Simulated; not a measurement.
# Charge state +2 of Co_Li in LiF (Fm-3m), part 2 of 2

Wanted: the geometry of Co_Li at charge +2 in LiF (Fm-3m), and the states that it brings. We take a cell of 54 host atoms with 1 Li taken out and 1 Co put in.

Plane-wave PAW DFT, PBEsol; relaxation and single points of a defect supercell at fixed charge in a uniform background.

So far: Set-up; Relaxation, PBEsol.

### 3. Levels and charges at this geometry

Level of this step: plane-wave PAW DFT, PBEsol; single point of a charged defect supercell on the structure relaxed with PBEsol; PAW set soft_1.

The relaxed structure is kept and the sampling changed to a 2×2×2 shifted mesh. This run also reports how far each state near the gap is spread.

The sampling is now a 2×2×2 shifted mesh.

The input, qp2.point/input.yaml:

```yaml
crystal:
  checkpoint: "../qp2.relax.run"
  host: checkpoint
total_charge: 2
basis:
  ecutwfc: 420
  xc_grid: 2
hamiltonian:
  xc: pbesol
  pseudopotentials: { kind: paw, paw: { folder: soft_1 }, xc_functional: pbe }
kpoints:
  mp_grid: { grid: [2, 2, 2], shift: [0.5, 0.5, 0.5] }
scf:
  occupations: { method: fermi_dirac, width: 0.01 }
  max_iter: 80
output:
  forces: true
  eigenvalues: true
  charged_corrections:
    epsilon: 2.09
    static_epsilon: 9.46
    defect_position: [0.666667, 0.666667, 0.333333]
  eigenstates: { localisation: true }
  populations: true
checkpoint:
  read: "../qp2.relax.run"
  write: "../qp2.point.run"
  compress: false
  write_wavefunctions: false
  write_every: 100000
```

Run with:

```
dft run input.yaml --threads 4 --pin off --max-ram 7536MiB --backend cpu --events-out ev --progress --plain --runs-dir out
```

Numbers of over 12 decimals in the logs are rounded to 6 here.

Log:

```text
[...]
crystal.checkpoint: the structure is that of <dir>, a `relax` run, at its step 9: its result, under pbesol at a charge of 2 e; 54 atoms read, 0 with a starting moment; crystal.structure_sha256 for this input is
[...]
Crystal: 54 atoms, lattice volume = 434.138 Å³
Basis set: ecut = 420 eV, 8441 PW (Γ), exchange–correlation on 120×120×120 points (8 copies of the dense FFT grid, shifted against one another)
Bands: 195, of which v1, the nominal top of the filled ones, is band 141 counted from 1 (140 counted from 0)
Symmetry: 1 space group operations
[...]
k-points: 4 of 8 (time reversal used)
[...]
Stability of the state it starts from, as read at its close in the unpolarized treatment: not read negative (Ritz values of 1 − χ₀K, real part plus size of imaginary part, from 1.0 to 1.7, by its mixing steps under no symmetry)
[...]
iter 1 solved again at ethr=8.17e-7 eV; its pass at ethr=3.10e-3 eV (dr2=2.30e-3 eV) is discarded
[...]
SCF iter   6: F=-32071.901649 eV  HF=-32071.901649 eV  |F-HF|=3.24e-8  |Δ(HF+E_count)|=   1.69e-8  Δρ=2.53e-6  dr2=3.93e-8  ethr=3.55e-11  ⟨swp⟩=10.8  Hψ=3163  notcnv=0
SCF 1 converged in 6 iterations: F = -32071.901649 eV  dr2 = 3.93e-8
[...]
SCF converged after 6 iterations
Free energy (F): -32071.901649 eV
[...]
Internal energy: -32071.901649 eV  (E = F + TS)
E sigma→0 (E₀):  -32071.901649 eV
Fermi energy:    3.836637 eV
[...]
--- Forces (eV/Å), atoms counted from 1 ---
  atom   1  Li    -0.00355924    -0.00271604    -0.00452464
  atom   2  F     -0.00201503    -0.00179260    -0.00140604
  [... 6 atoms left out ...]
  atom   9  Li    -0.00178491     0.00172630     0.00103927
  [... 18 atoms left out ...]
  atom  28  F     -0.01342416    -0.01394263    -0.00592595
  [... 3 atoms left out ...]
  atom  32  F     -0.01395736    -0.00493031    -0.01382432
  [... 1 atom left out ...]
  atom  34  F      0.00510221     0.01389431     0.01343723
  [... 9 atoms left out ...]
  atom  44  F     -0.00472635    -0.01429196    -0.01395450
  atom  45  Li     0.00162218     0.00166708     0.00252038
  atom  46  F      0.01400836     0.00518502     0.01376950
  atom  47  Li     0.00004049     0.00181085    -0.00101616
  [... 2 atoms left out ...]
  atom  50  F      0.01382875     0.01391816     0.00422188
  atom  51  Co     0.00042250    -0.00046815     0.00072055
  [... 3 atoms left out ...]
  max |Σ_I F_I| component: 1.42e-6 eV/Å
--- Charged-cell corrections in eV (Makov–Payne, q = +2.000 e, ε = 2.090 of the electrons, 9.460 with the ions) ---
[...]
E_corr1          = +5.256127  (monopole, q²α_M/2εL)
  F Makov-Payne    = n/a  (the rows are of the electrons' constant alone; dft place-levels tells what screens the charge)
[...]
--- Band table (eV) ---
[...]
[... further k-points left out ...]
--- Löwdin populations: 54 sites ---
  site symbol       q [e]
     0     Li      2.2097
     1      F      7.7136
  [... 6 atoms left out ...]
     8     Li      2.2172
  [... 18 atoms left out ...]
    27      F      7.5525
  [... 3 atoms left out ...]
    31      F      7.5525
  [... 1 atom left out ...]
    33      F      7.5525
  [... 9 atoms left out ...]
    43      F      7.5525
    44     Li      2.2171
    45      F      7.5525
    46     Li      2.2172
  [... 2 atoms left out ...]
    49      F      7.5526
    50     Co     15.5948
  [... 3 atoms left out ...]
  spilling = 0.005361 (of n_electrons = 282.000000)
```

Wall time 29 s (4 threads of Arm Neoverse V1, shared host); peak memory 1.9 GiB.

Reading the cycles: dr2 is the Hartree energy of the density residual (eV), the measure of convergence; HF is the Harris–Foulkes estimate of the energy, which meets the free energy F at convergence.

Under PBEsol at a 2×2×2 shifted mesh the largest force component on this structure is 0.01 eV/Å.

States next to the filling edge at the first k-point, on the run's own zero (eigenstates.tsv). The participation number counts the atoms that a state is spread over, of 54; bands count from 0.

| spin | band | energy (eV) | occupation | participation | largest share on | share |
| --- | --- | --- | --- | --- | --- | --- |
| both | 135 | 1.393 | 2.00 | 15.8 | F12 | 0.10 |
| both | 136 | 1.435 | 2.00 | 20.0 | F26 | 0.07 |
| both | 137 | 1.435 | 2.00 | 20.1 | F52 | 0.07 |
| both | 138 | 3.003 | 2.00 | 1.5 | Co51 | 0.80 |
| both | 139 | 3.006 | 2.00 | 1.6 | Co51 | 0.80 |
| both | 140 | 3.006 | 2.00 | 1.6 | Co51 | 0.80 |
| both | 141 | 4.683 | 0.00 | 2.0 | Co51 | 0.69 |
| both | 142 | 4.683 | 0.00 | 2.0 | Co51 | 0.69 |
| both | 143 | 10.437 | 0.00 | 45.6 | Co51 | 0.04 |
| both | 144 | 11.626 | 0.00 | 50.8 | F28 | 0.03 |
| both | 145 | 12.100 | 0.00 | 40.1 | F28 | 0.04 |

Under PBEsol at the first k-point of a 2×2×2 shifted mesh, the highest filled state is spread over 2 of 54 atoms, and the lowest empty one, 1.68 eV above it, is spread over 2 of 54 atoms.

Löwdin populations of the atoms near the centre, and their excess over far atoms of the same element, which can also hold differences between inequivalent host sites (the log counts sites from 0):

| atom | distance from the centre (Å) | electrons | excess |
| --- | --- | --- | --- |
| Co51 | 0.00 | 15.595 | - |
| F46 | 1.84 | 7.553 | -0.162 |
| F28 | 1.84 | 7.552 | -0.162 |
| F44 | 1.84 | 7.553 | -0.162 |
| F34 | 1.85 | 7.553 | -0.162 |
| F50 | 1.85 | 7.553 | -0.162 |
| F32 | 1.85 | 7.553 | -0.162 |
| Li47 | 2.94 | 2.217 | 0.004 |

From the caveats of place-levels on the PBEsol run of this state at a 2×2×2 shifted mesh, each cut to its opening words:

- charge +2: it parts from the run at its places by a charge that spreads by about 1.3 Å along one vector (1.2 Å or more is wide), by its potential at epsilon 2.09, taken [...]
- charge +2: its alignment with the host at atomic sites is doubtful: the cell is too small to show whether the defect's potential has decayed: take a larger one

### 4. Outcome

* charge: +2
* total moment: none, the run has no spin polarisation
* energy gained in the first finished relaxation of this state as set up: 2.77 eV, from the randomly displaced start
* largest displacement from the ideal sites: 0.16 Å
* neighbours of Co51: F 1.84, F 1.84, F 1.84, F 1.84, F 1.84, F 1.84 Å
* move of Co51 off its site: 0.00 Å
* highest filled state at the first k-point: spread over 2 of 54 atoms
* lowest empty state at the first k-point: 1.68 eV above it, spread over 2 of 54 atoms

What this shows: At charge +2 the cell relaxes by 2.77 eV from its start (a figure that depends in part on that start) in its first finished relaxation; after the last one (PBEsol) atoms stand up to 0.16 Å from the ideal sites; at the first k-point the highest filled state is spread over 2 of 54 atoms and the lowest empty one lies 1.68 eV above it. place-levels (PBEsol) holds charge +2 at 0 μB (lowest), 4 μB (0.59 eV over the lowest) and 2 μB (0.62 eV over the lowest), and puts (+2/+1) at 1.93 eV above the valence top, with a gap of 9.06 eV. The energy fell by 2.769 eV from the randomly displaced start; against the sites as typed, F28 ends farthest off, by 0.16 Å, once the mean shift is taken out. Against a neutral run at the same places, place-levels reads the difference in charge as wide (1.25 Å where it is widest against the cell, wide from 1.20 Å); the carrier so read can be that of either run. Limits: the images are only 8.5 Å apart; PBEsol makes the gap too small and tends to spread out bound carriers.

[Logs are printed without paths, hosts, clocks, repeated set-up lines and the standing remarks that a program may print on its own settings, such as how far it seeks lower states.]

[Hosts, paths, dates, database ids (printed as entryN), source tags and the programs' standing remarks are cut or masked in the printed files.]

[A defect's name tells the site on which it was built; relaxed atoms can leave that site.]

[For some hosts the program warned that the k-mesh of the response run may be too coarse for force constants and the static dielectric constant; such warnings are not shown here.]
